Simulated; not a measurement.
# Preparing MgV2O6 (C2/m) as a host crystal, part 3 of 3

Before any defect goes in: MgV2O6 (C2/m) at rest, and how it screens a charge.

Plane-wave PAW DFT, PBEsol; relaxation of the host's cell and atoms; PAW set soft_1 (the session's first sound run).

So far. Step 3 (Dielectric tensors of the host): The principal values of the electronic dielectric tensor are 3.45, 4.00 and 4.83. The principal values of the static dielectric tensor are 6.30, 12.83 and 16.16.

**5. Defect free supercell relaxed from displaced atoms**

This step: plane-wave PAW DFT, PBEsol; relaxation of the defect-free supercell from random displacements, a test of the host's stability; PAW set soft_1.

pristine.rattled/input.yaml

```yaml
crystal:
  lattice:
    - [-1.4912709938, 3.4666534119, 6.8315512989]
    - [8.3650836057, 0.0, 7.530588588]
    - [9.8563545995, 3.4666534119, 0.6990372892]
  atoms:
    - { symbol: Mg, position: [0.25, 0.25, 0.25] }
    - { symbol: Mg, position: [0.25, 0.25, 0.75] }
    - { symbol: Mg, position: [0.75, 0.75, 0.25] }
    - { symbol: Mg, position: [0.75, 0.75, 0.75] }
    - { symbol: V, position: [0.0329120352, 0.7770575189, 0.4670879648] }
    - { symbol: V, position: [0.0329120352, 0.7770575189, 0.9670879648] }
    - { symbol: V, position: [0.5329120352, 0.2770575189, 0.4670879648] }
    - { symbol: V, position: [0.5329120352, 0.2770575189, 0.9670879648] }
    - { symbol: V, position: [0.4670879648, 0.7229424811, 0.0329120352] }
    - { symbol: V, position: [0.4670879648, 0.7229424811, 0.5329120352] }
    - { symbol: V, position: [0.9670879648, 0.2229424811, 0.0329120352] }
    - { symbol: V, position: [0.9670879648, 0.2229424811, 0.5329120352] }
    - { symbol: O, position: [0.3358778745, 0.5579104274, 0.1641221255] }
    - { symbol: O, position: [0.3358778745, 0.5579104274, 0.6641221255] }
    - { symbol: O, position: [0.8358778745, 0.0579104274, 0.1641221255] }
    - { symbol: O, position: [0.8358778745, 0.0579104274, 0.6641221255] }
    - { symbol: O, position: [0.1641221255, 0.9420895726, 0.3358778745] }
    - { symbol: O, position: [0.1641221255, 0.9420895726, 0.8358778745] }
    - { symbol: O, position: [0.6641221255, 0.4420895726, 0.3358778745] }
    - { symbol: O, position: [0.6641221255, 0.4420895726, 0.8358778745] }
    - { symbol: O, position: [0.0835409599, 0.1962020288, 0.4164590401] }
    - { symbol: O, position: [0.0835409599, 0.1962020288, 0.9164590401] }
    - { symbol: O, position: [0.5835409599, 0.6962020288, 0.4164590401] }
    - { symbol: O, position: [0.5835409599, 0.6962020288, 0.9164590401] }
    - { symbol: O, position: [0.5059022325, 0.1203187242, -0.0059022325] }
    - { symbol: O, position: [0.5059022325, 0.1203187242, 0.4940977675] }
    - { symbol: O, position: [1.0059022325, 0.6203187242, -0.0059022325] }
    - { symbol: O, position: [1.0059022325, 0.6203187242, 0.4940977675] }
    - { symbol: O, position: [0.4164590401, 0.3037979712, 0.0835409599] }
    - { symbol: O, position: [0.4164590401, 0.3037979712, 0.5835409599] }
    - { symbol: O, position: [0.9164590401, 0.8037979712, 0.0835409599] }
    - { symbol: O, position: [0.9164590401, 0.8037979712, 0.5835409599] }
    - { symbol: O, position: [-0.0059022325, 0.3796812758, 0.5059022325] }
    - { symbol: O, position: [-0.0059022325, 0.3796812758, 1.0059022325] }
    - { symbol: O, position: [0.4940977675, 0.8796812758, 0.5059022325] }
    - { symbol: O, position: [0.4940977675, 0.8796812758, 1.0059022325] }
basis:
  ecutwfc: 420
  xc_grid: 2
hamiltonian:
  xc: pbesol
  pseudopotentials: { kind: paw, paw: { folder: soft_1 }, xc_functional: pbe }
kpoints:
  mp_grid: { grid: [1, 1, 1] }
scf:
  occupations: { method: fermi_dirac, width: 0.01 }
  max_iter: 100
  lower_state_search: "off"
output:
  forces: true
relax:
  f_tol: 0.015
  max_steps: 120
  random_displacement: { amplitude: 0.06, seed: 8286 }
checkpoint:
  write: "../pristine.rattled.run"
  compress: false
  write_wavefunctions: false
  write_every: 100000
```

On the command line:

```sh
$ dft run input.yaml --threads 4 --pin off --max-ram 17899MiB --backend cpu --events-out ev --progress --plain --runs-dir out
```

Numbers of over 12 decimals in the logs are rounded to 6 here.

The program printed:

```text
[...]
Crystal: 36 atoms, lattice volume = 474.076 Å³
Basis set: ecut = 420 eV, 9227 PW (Γ), exchange–correlation on 108×160×144 points (8 copies of the dense FFT grid, shifted against one another)
Bands: 180, of which v1, the nominal top of the filled ones, is band 144 counted from 1 (143 counted from 0)
Symmetry: 1 space group operations
k-points: 1
[...]
SCF iter   1: F=—  HF=-44225.606042 eV  |F-HF|=—  |Δ(HF+E_count)|=         —  Δρ=8.01e-2  dr2=4.03e1  ethr=3.10e-3  ⟨swp⟩=6.0  Hψ=651  notcnv=0  defer=12
[...]
SCF iter  16: F=-44219.142564 eV  HF=-44219.142563 eV  |F-HF|=1.11e-6  |Δ(HF+E_count)|=   3.88e-7  Δρ=2.11e-5  dr2=2.94e-6  ethr=1.95e-9  ⟨swp⟩=4.0  Hψ=468  notcnv=0
SCF 1 converged in 16 iterations: F = -44219.142564 eV  dr2 = 2.94e-6
[...]
relax step   1: F+E_penalty+E_count = -44219.14256377 eV  Δ(F+E_penalty+E_count) = +0.000e0 eV  max|allowed force component| = 3.173e0 eV/Å  Δτ_max = 0.0000 Å  (16 SCF iters, dr2 threshold 5.63e-6 eV, accepted)
[...]
relax step   2: F+E_penalty+E_count = -44220.09468295 eV  Δ(F+E_penalty+E_count) = -9.521e-1 eV  max|allowed force component| = 1.552e0 eV/Å  Δτ_max = 0.0718 Å  (8 SCF iters, dr2 threshold 1.00e-4 eV, accepted)
relax step   3: F+E_penalty+E_count = -44220.47546873 eV  Δ(F+E_penalty+E_count) = -3.808e-1 eV  max|allowed force component| = 1.477e-1 eV/Å  Δτ_max = 0.0965 Å  (8 SCF iters, dr2 threshold 1.00e-4 eV, accepted)
relax step   4: F+E_penalty+E_count = -44220.48519505 eV  Δ(F+E_penalty+E_count) = -9.726e-3 eV  max|allowed force component| = 1.384e-2 eV/Å  Δτ_max = 0.0436 Å  (8 SCF iters, dr2 threshold 1.36e-6 eV, accepted)
[...]
SCF iter   5: F=-44220.485195 eV  HF=-44220.485195 eV  |F-HF|=4.42e-9  |Δ(HF+E_count)|=   5.58e-8  Δρ=1.53e-6  dr2=1.16e-8  ethr=3.47e-11  ⟨swp⟩=3.0  Hψ=533  notcnv=0
SCF 5 converged in 5 iterations: F = -44220.485195 eV  dr2 = 1.16e-8
relax step   5: F+E_penalty+E_count = -44220.48519537 eV  Δ(F+E_penalty+E_count) = -3.235e-7 eV  max|allowed force component| = 1.374e-2 eV/Å  Δτ_max = 0.0000 Å  (5 SCF iters, accepted)
SCF converged after 5 iterations
Free energy (F): -44220.485195 eV
[...]
Internal energy: -44220.485195 eV  (E = F + TS)
E sigma→0 (E₀):  -44220.485195 eV
Fermi energy:    5.334115 eV
[...]
--- Forces (eV/Å), atoms counted from 1 ---
  atom   1  Mg    -0.00110929     0.00042092     0.00070513
  atom   2  Mg     0.00048992     0.00082150    -0.00173360
  atom   3  Mg     0.00102432     0.00036944     0.00043678
  atom   4  Mg     0.00014687    -0.00135760    -0.00024049
  atom   5  V     -0.00257465     0.00011774    -0.01140677
  atom   6  V     -0.00094897    -0.00171372    -0.01000528
  atom   7  V     -0.00102690     0.00112439    -0.01010309
  atom   8  V      0.00265937     0.00181252    -0.01109326
  atom   9  V      0.00234597    -0.00074056     0.01244777
  atom  10  V     -0.00037043     0.00048999     0.01244330
  atom  11  V     -0.00144142    -0.00095532     0.01127771
  atom  12  V     -0.00091589    -0.00127624     0.01373807
  atom  13  O      0.00106997    -0.00081227    -0.00505031
  atom  14  O     -0.00004862     0.00055733    -0.00497023
  atom  15  O     -0.00180161     0.00076167    -0.00471619
  atom  16  O     -0.00198084    -0.00179053    -0.00264428
  atom  17  O      0.00158861     0.00023761     0.00146645
  atom  18  O     -0.00021227     0.00027993     0.00461376
  atom  19  O      0.00147894     0.00146550     0.00479817
  atom  20  O      0.00033821    -0.00005913     0.00344389
  atom  21  O      0.00494684     0.00009880    -0.00233283
  atom  22  O      0.00402309    -0.00136005    -0.00127702
  atom  23  O      0.00530325     0.00216467    -0.00163577
  atom  24  O      0.00348598    -0.00051502     0.00106831
  atom  25  O      0.00195386     0.00132162    -0.00415109
  atom  26  O     -0.00254698    -0.00002833    -0.00040024
  atom  27  O      0.00006073     0.00041263    -0.00144753
  atom  28  O     -0.00169817    -0.00229994     0.00118321
  atom  29  O     -0.00243894    -0.00040821     0.00164173
  atom  30  O     -0.00421117     0.00130893     0.00045717
  atom  31  O     -0.00455360    -0.00156898     0.00149011
  atom  32  O     -0.00397936     0.00026139     0.00090428
  atom  33  O     -0.00440591    -0.00046297     0.00098471
  atom  34  O      0.00122882     0.00072285     0.00081106
  atom  35  O      0.00198247     0.00066696    -0.00160695
  atom  36  O      0.00216349    -0.00007323     0.00094398
  max |Σ_I F_I| component: 4.07e-5 eV/Å
--- Relaxed structure (5 steps of the walk, 5 accepted, 0 SCFs on fresh bases) ---
  F+E_penalty+E_count = -44220.48519537 eV   max|allowed force component| = 1.374e-2 eV/Å
  atoms:
    - { symbol: Mg, position: [0.251066, 0.247887, 0.251850] }
    - { symbol: Mg, position: [0.251048, 0.247975, 0.751764] }
    - { symbol: Mg, position: [0.751043, 0.747886, 0.251804] }
    - { symbol: Mg, position: [0.751116, 0.747850, 0.751874] }
    - { symbol: V, position: [0.033339, 0.776125, 0.469412] }
    - { symbol: V, position: [0.033628, 0.775746, 0.969643] }
    - { symbol: V, position: [0.533425, 0.275959, 0.469449] }
    - { symbol: V, position: [0.533504, 0.276044, 0.969201] }
    - { symbol: V, position: [0.468801, 0.719654, 0.034238] }
    - { symbol: V, position: [0.468573, 0.720018, 0.534034] }
    - { symbol: V, position: [0.968697, 0.219869, 0.034220] }
    - { symbol: V, position: [0.968633, 0.219748, 0.534448] }
    - { symbol: O, position: [0.331991, 0.557286, 0.171077] }
    - { symbol: O, position: [0.331654, 0.557761, 0.670997] }
    - { symbol: O, position: [0.831710, 0.057678, 0.171115] }
    - { symbol: O, position: [0.831599, 0.057579, 0.671478] }
    - { symbol: O, position: [0.170251, 0.938477, 0.332517] }
    - { symbol: O, position: [0.170464, 0.938066, 0.832662] }
    - { symbol: O, position: [0.670435, 0.438123, 0.332537] }
    - { symbol: O, position: [0.670497, 0.438246, 0.832243] }
    - { symbol: O, position: [0.085446, 0.193388, 0.417670] }
    - { symbol: O, position: [0.085798, 0.192930, 0.917922] }
    - { symbol: O, position: [0.584841, 0.693808, 0.416963] }
    - { symbol: O, position: [0.585365, 0.692959, 0.917590] }
    - { symbol: O, position: [0.508580, 0.119714, -0.005857] }
    - { symbol: O, position: [0.508345, 0.119401, 0.494883] }
    - { symbol: O, position: [1.008227, 0.619612, -0.005421] }
    - { symbol: O, position: [1.008063, 0.619650, 0.494832] }
    - { symbol: O, position: [0.416713, 0.302316, 0.086034] }
    - { symbol: O, position: [0.416263, 0.303098, 0.585598] }
    - { symbol: O, position: [0.917410, 0.801814, 0.086816] }
    - { symbol: O, position: [0.916740, 0.802804, 0.586059] }
    - { symbol: O, position: [-0.006418, 0.376110, 0.509449] }
    - { symbol: O, position: [-0.006282, 0.376395, 1.008882] }
    - { symbol: O, position: [0.493989, 0.876243, 0.508939] }
    - { symbol: O, position: [0.494123, 0.876087, 1.008862] }
```

Wall time 13 s (4 threads of Arm Neoverse V1, shared host); peak memory 0.68 GiB; 47 s of CPU time.

The steps of the relaxation:

| step | energy less that of the first step (eV) | largest force component (eV/Å) |
| --- | --- | --- |
| 1 | 0.0000 | 3.1728 |
| 2 | -0.9521 | 1.5516 |
| 3 | -1.3329 | 0.1477 |
| 4 | -1.3426 | 0.0138 |
| 5 | -1.3426 | 0.0137 |

The atoms that moved most (Å, from the sites as typed, ahead of the random displacement, the mean shift of all atoms taken out):

| atom | dx | dy | dz | length |
| --- | --- | --- | --- | --- |
| O16 | 0.077 | 0.001 | -0.019 | 0.080 |
| O20 | -0.076 | -0.001 | 0.019 | 0.079 |
| O15 | 0.074 | 0.000 | -0.018 | 0.077 |
| O19 | -0.074 | 0.000 | 0.018 | 0.077 |
| O14 | 0.074 | -0.001 | -0.018 | 0.076 |
| O18 | -0.074 | 0.001 | 0.018 | 0.076 |
| O17 | -0.071 | 0.000 | 0.020 | 0.074 |
| O13 | 0.070 | 0.001 | -0.019 | 0.073 |

Final coordinates:

```xyz
36
Lattice="-1.4913 3.4667 6.8316 8.3651 0.0000 7.5306 9.8564 3.4667 0.6990" Properties=species:S:1:pos:R:3 pbc="T T T"
Mg    4.1815    1.7434    3.7580
Mg    9.1096    3.4764    4.1080
Mg    7.6180    3.4765   10.9388
Mg   12.5465    5.2103   11.2886
V    11.0693    1.7429    6.4006
V    15.9962    3.4780    6.7494
V     6.1400    3.4766    6.0504
V    11.0663    5.2094    6.4009
V     5.6583    1.7439    8.6460
V    10.5879    3.4757    8.9965
V     0.7319    3.4768    8.2974
V     5.6614    5.2107    8.6457
O     5.8529    1.7440    6.5843
O    10.7847    3.4758    6.9350
O     0.9287    3.4764    6.2358
O     5.8598    5.2106    6.5841
O    10.8740    1.7429    8.4628
O    15.7998    3.4775    8.8108
O     5.9427    3.4770    8.1119
O    10.8690    5.2095    8.4626
O     5.6070    1.7441    2.3320
O    10.5333    3.4795    2.6807
O     9.0413    3.4729    9.5116
O    13.9678    5.2102    9.8588
O     0.1853    1.7428    4.3718
O     5.1185    3.4778    4.7179
O     3.6261    3.4764   11.5500
O     8.5574    5.2100   11.8989
O     2.7555    1.7428    5.1836
O     7.6865    3.4731    5.5356
O     6.1948    3.4813   12.3661
O    11.1248    5.2097   12.7180
O     8.1771    1.7438    3.1446
O    13.1018    3.4757    3.4968
O    11.6095    3.4768   10.3291
O    16.5354    5.2103   10.6783
```

The relaxation ends 37 meV an atom lower than the displaced start, with a largest force component of 0.014 eV/Å.

**6. Host on a dense mesh**

This step: plane-wave PAW DFT, PBEsol; single point of the defect-free host, a test of the k-point sampling; PAW set soft_1.

System of this step: MgV2O6 (C2/m). The structure is monoclinic, space group C2/m (No. 12). The conventional cell has a = 9.881 Å, b = 3.467 Å, c = 6.992 Å, α = 90.00°, β = 98.26°, γ = 90.00°. Nearest to Mg lie 6 O at 2.03 to 2.19 Å. V has 5 O at 1.63 to 2.05 Å nearest. Nearest to O lie 3 V at 1.85 to 2.05 Å. O has 1 V at 1.63 Å and 1 Mg at 2.03 Å nearest. Nearest to O lie 1 V at 1.68 Å and 2 Mg at 2.19 Å. Farther neighbours and most contacts between anions are not listed.

dense/input.yaml

```yaml
crystal:
  lattice:
    - [4.9281772998, -1.733326706, 0.3495186446]
    - [4.9281772998, 1.733326706, 0.3495186446]
    - [-1.4912709938, 0.0, 6.8315512989]
  atoms:
    - { symbol: Mg, position: [0.0, 0.0, 0.5] }
    - { symbol: V, position: [0.7441454837, 0.7441454837, 0.8099695541] }
    - { symbol: V, position: [0.2558545163, 0.2558545163, 0.1900304459] }
    - { symbol: O, position: [0.2220325529, 0.2220325529, 0.8937883018] }
    - { symbol: O, position: [0.7779674471, 0.7779674471, 0.1062116982] }
    - { symbol: O, position: [0.1126610689, 0.1126610689, 0.2797429887] }
    - { symbol: O, position: [0.6144164917, 0.6144164917, 0.6262209567] }
    - { symbol: O, position: [0.8873389311, 0.8873389311, 0.7202570113] }
    - { symbol: O, position: [0.3855835083, 0.3855835083, 0.3737790433] }
basis:
  ecutwfc: 420
  xc_grid: 2
hamiltonian:
  xc: pbesol
  pseudopotentials: { kind: paw, paw: { folder: soft_1 }, xc_functional: pbe }
kpoints:
  mp_grid: { grid: [9, 9, 4] }
scf:
  occupations: { method: fermi_dirac, width: 0.01 }
  max_iter: 100
  lower_state_search: "off"
checkpoint:
  write: "../dense.run"
  compress: false
  write_wavefunctions: false
  write_every: 100000
```

The program printed:

```text
[...]
Crystal: 9 atoms, lattice volume = 118.519 Å³
Basis set: ecut = 420 eV, 2311 PW (Γ), exchange–correlation on 72×72×96 points (8 copies of the dense FFT grid, shifted against one another)
Bands: 45, of which v1, the nominal top of the filled ones, is band 36 counted from 1 (35 counted from 0)
Symmetry: 4 space group operations
[...]
k-points: 95 of 324
[...]
SCF iter   1: F=—  HF=-11056.401289 eV  |F-HF|=—  |Δ(HF+E_count)|=         —  Δρ=7.71e-2  dr2=9.26e0  ethr=3.10e-3  ⟨swp⟩=5.9  Hψ=16388  notcnv=0
[...]
SCF iter  13: F=-11054.822451 eV  HF=-11054.822451 eV  |F-HF|=8.73e-10  |Δ(HF+E_count)|=   1.42e-7  Δρ=3.25e-6  dr2=1.86e-8  ethr=1.39e-10  ⟨swp⟩=2.0  Hψ=7791  notcnv=0
SCF 1 converged in 13 iterations: F = -11054.822451 eV  dr2 = 1.86e-8
[...]
SCF converged after 13 iterations
Free energy (F): -11054.822451 eV
[...]
Internal energy: -11054.822451 eV  (E = F + TS)
E sigma→0 (E₀):  -11054.822451 eV
Fermi energy:    5.305217 eV
[...]
```

Wall time 9 s (4 threads); peak memory 0.67 GiB; 35 s of CPU time.

**7. Defect free supercell at the zone centre**

The supercell is run at the zone centre, to see how far that sampling misses the dense mesh.

System of this step: MgV2O6 (C2/m). Symmetry: C2/m, No. 12, monoclinic system. The conventional cell has a = 9.881 Å, b = 3.467 Å, c = 6.992 Å, α = 90.00°, β = 98.26°, γ = 90.00°. Mg has 6 O at 2.03 to 2.19 Å nearest. Nearest to V lie 5 O at 1.63 to 2.05 Å. O has 3 V at 1.85 to 2.05 Å nearest. O has 1 V at 1.63 Å and 1 Mg at 2.03 Å nearest. Nearest to O lie 1 V at 1.68 Å and 2 Mg at 2.19 Å. Farther neighbours and most contacts between anions are not listed.

pristine.sampling_gamma/input.yaml, as its differences from pristine.rattled/input.yaml of step 5:

```diff
@@ -54,10 +54,4 @@
   lower_state_search: "off"
-output:
-  forces: true
-relax:
-  f_tol: 0.015
-  max_steps: 120
-  random_displacement: { amplitude: 0.06, seed: 8286 }
 checkpoint:
-  write: "../pristine.rattled.run"
+  write: "../pristine.sampling_gamma.run"
   compress: false
```

The program printed:

```text
[...]
Crystal: 36 atoms, lattice volume = 474.076 Å³
Basis set: ecut = 420 eV, 9227 PW (Γ), exchange–correlation on 108×160×144 points (8 copies of the dense FFT grid, shifted against one another)
Bands: 180, of which v1, the nominal top of the filled ones, is band 144 counted from 1 (143 counted from 0)
Symmetry: 16 space group operations
[...]
k-points: 1
[...]
SCF iter   1: F=—  HF=-44226.825943 eV  |F-HF|=—  |Δ(HF+E_count)|=         —  Δρ=7.82e-2  dr2=3.81e1  ethr=3.10e-3  ⟨swp⟩=6.0  Hψ=661  notcnv=0  defer=12
[...]
SCF iter  15: F=-44220.392630 eV  HF=-44220.392630 eV  |F-HF|=1.02e-8  |Δ(HF+E_count)|=   1.25e-9  Δρ=1.77e-6  dr2=1.96e-8  ethr=3.47e-11  ⟨swp⟩=2.0  Hψ=314  notcnv=0
SCF 1 converged in 15 iterations: F = -44220.392630 eV  dr2 = 1.96e-8
[...]
SCF converged after 15 iterations
Free energy (F): -44220.392630 eV
[...]
Internal energy: -44220.392630 eV  (E = F + TS)
E sigma→0 (E₀):  -44220.392630 eV
Fermi energy:    5.324430 eV
[...]
```

Elapsed: 3.1 s, on 4 threads; peak memory 0.68 GiB.

**8. Defect free supercell at the quarter point**

The supercell is run at one point off the zone centre, to see how far that sampling misses the dense mesh.

pristine.sampling_quarter/input.yaml, as its differences from pristine.sampling_gamma/input.yaml of step 7:

```diff
@@ -49,3 +49,3 @@
 kpoints:
-  mp_grid: { grid: [1, 1, 1] }
+  mp_grid: { grid: [1, 1, 1], shift: [0.25, 0.25, 0.25] }
 scf:
@@ -55,3 +55,3 @@
 checkpoint:
-  write: "../pristine.sampling_gamma.run"
+  write: "../pristine.sampling_quarter.run"
   compress: false
```

The program printed:

```text
[...]
Crystal: 36 atoms, lattice volume = 474.076 Å³
Basis set: ecut = 420 eV, 9227 PW (Γ), exchange–correlation on 108×160×144 points (8 copies of the dense FFT grid, shifted against one another)
Bands: 180, of which v1, the nominal top of the filled ones, is band 144 counted from 1 (143 counted from 0)
Symmetry: 8 space group operations
k-points: 1
[...]
SCF iter   1: F=—  HF=-44225.785417 eV  |F-HF|=—  |Δ(HF+E_count)|=         —  Δρ=7.76e-2  dr2=3.76e1  ethr=3.10e-3  ⟨swp⟩=6.0  Hψ=654  notcnv=0  defer=14
[...]
SCF iter  15: F=-44219.424519 eV  HF=-44219.424519 eV  |F-HF|=1.16e-8  |Δ(HF+E_count)|=   4.95e-8  Δρ=1.43e-6  dr2=1.47e-8  ethr=3.47e-11  ⟨swp⟩=2.0  Hψ=301  notcnv=0
SCF 1 converged in 15 iterations: F = -44219.424519 eV  dr2 = 1.47e-8
[...]
SCF converged after 15 iterations
Free energy (F): -44219.424519 eV
[...]
Internal energy: -44219.424519 eV  (E = F + TS)
E sigma→0 (E₀):  -44219.424519 eV
Fermi energy:    5.274225 eV
[...]
```

Run time: 4 s. Hardware: 4 threads; peak memory 0.88 GiB.

**9. Outcome**

* primitive cell vectors, lengths: 5.236, 5.236, 6.992 Å
* electronic dielectric constant: principal values (3.45, 4.00, 4.83)
* static dielectric constant: principal values (6.30, 12.83, 16.16)
* gap on the k-mesh of the response run (PBEsol): 2.57 eV
* supercell relaxed in its symmetry less the displaced and relaxed one: 0.000 eV
* energy an atom at the zone centre alone less that on the dense mesh: -0.031 eV
* energy an atom at one point at (¼, ¼, ¼) less that on the dense mesh: -0.004 eV

**Reading.** Step 4: From the first step to the last the energy fell by 0.093 eV, and the largest move was 0.08 Å (O19 and 7 other atoms alike). Step 5: The energy fell by 1.343 eV from the randomly displaced start; against the sites as typed, O16 ends farthest off, by 0.08 Å, once the mean shift is taken out. The displaced cell ends within 0.01 eV of the symmetric one relaxed in its symmetry, so no lower structure shows in this supercell. The k-mesh can miss the band edges, so this gap is an upper bound at this level. All at zero temperature.

[Logs are printed without paths, hosts, clocks, repeated set-up lines and the standing remarks that a program may print on its own settings, such as how far it seeks lower states.]

[Hosts, paths, dates, database ids (printed as entryN), source tags and the programs' standing remarks are cut or masked in the printed files.]

[Runs of the host that timed out are not shown.]

[For some hosts the program warned that the k-mesh of the response run may be too coarse for force constants and the static dielectric constant; such warnings are not always shown.]
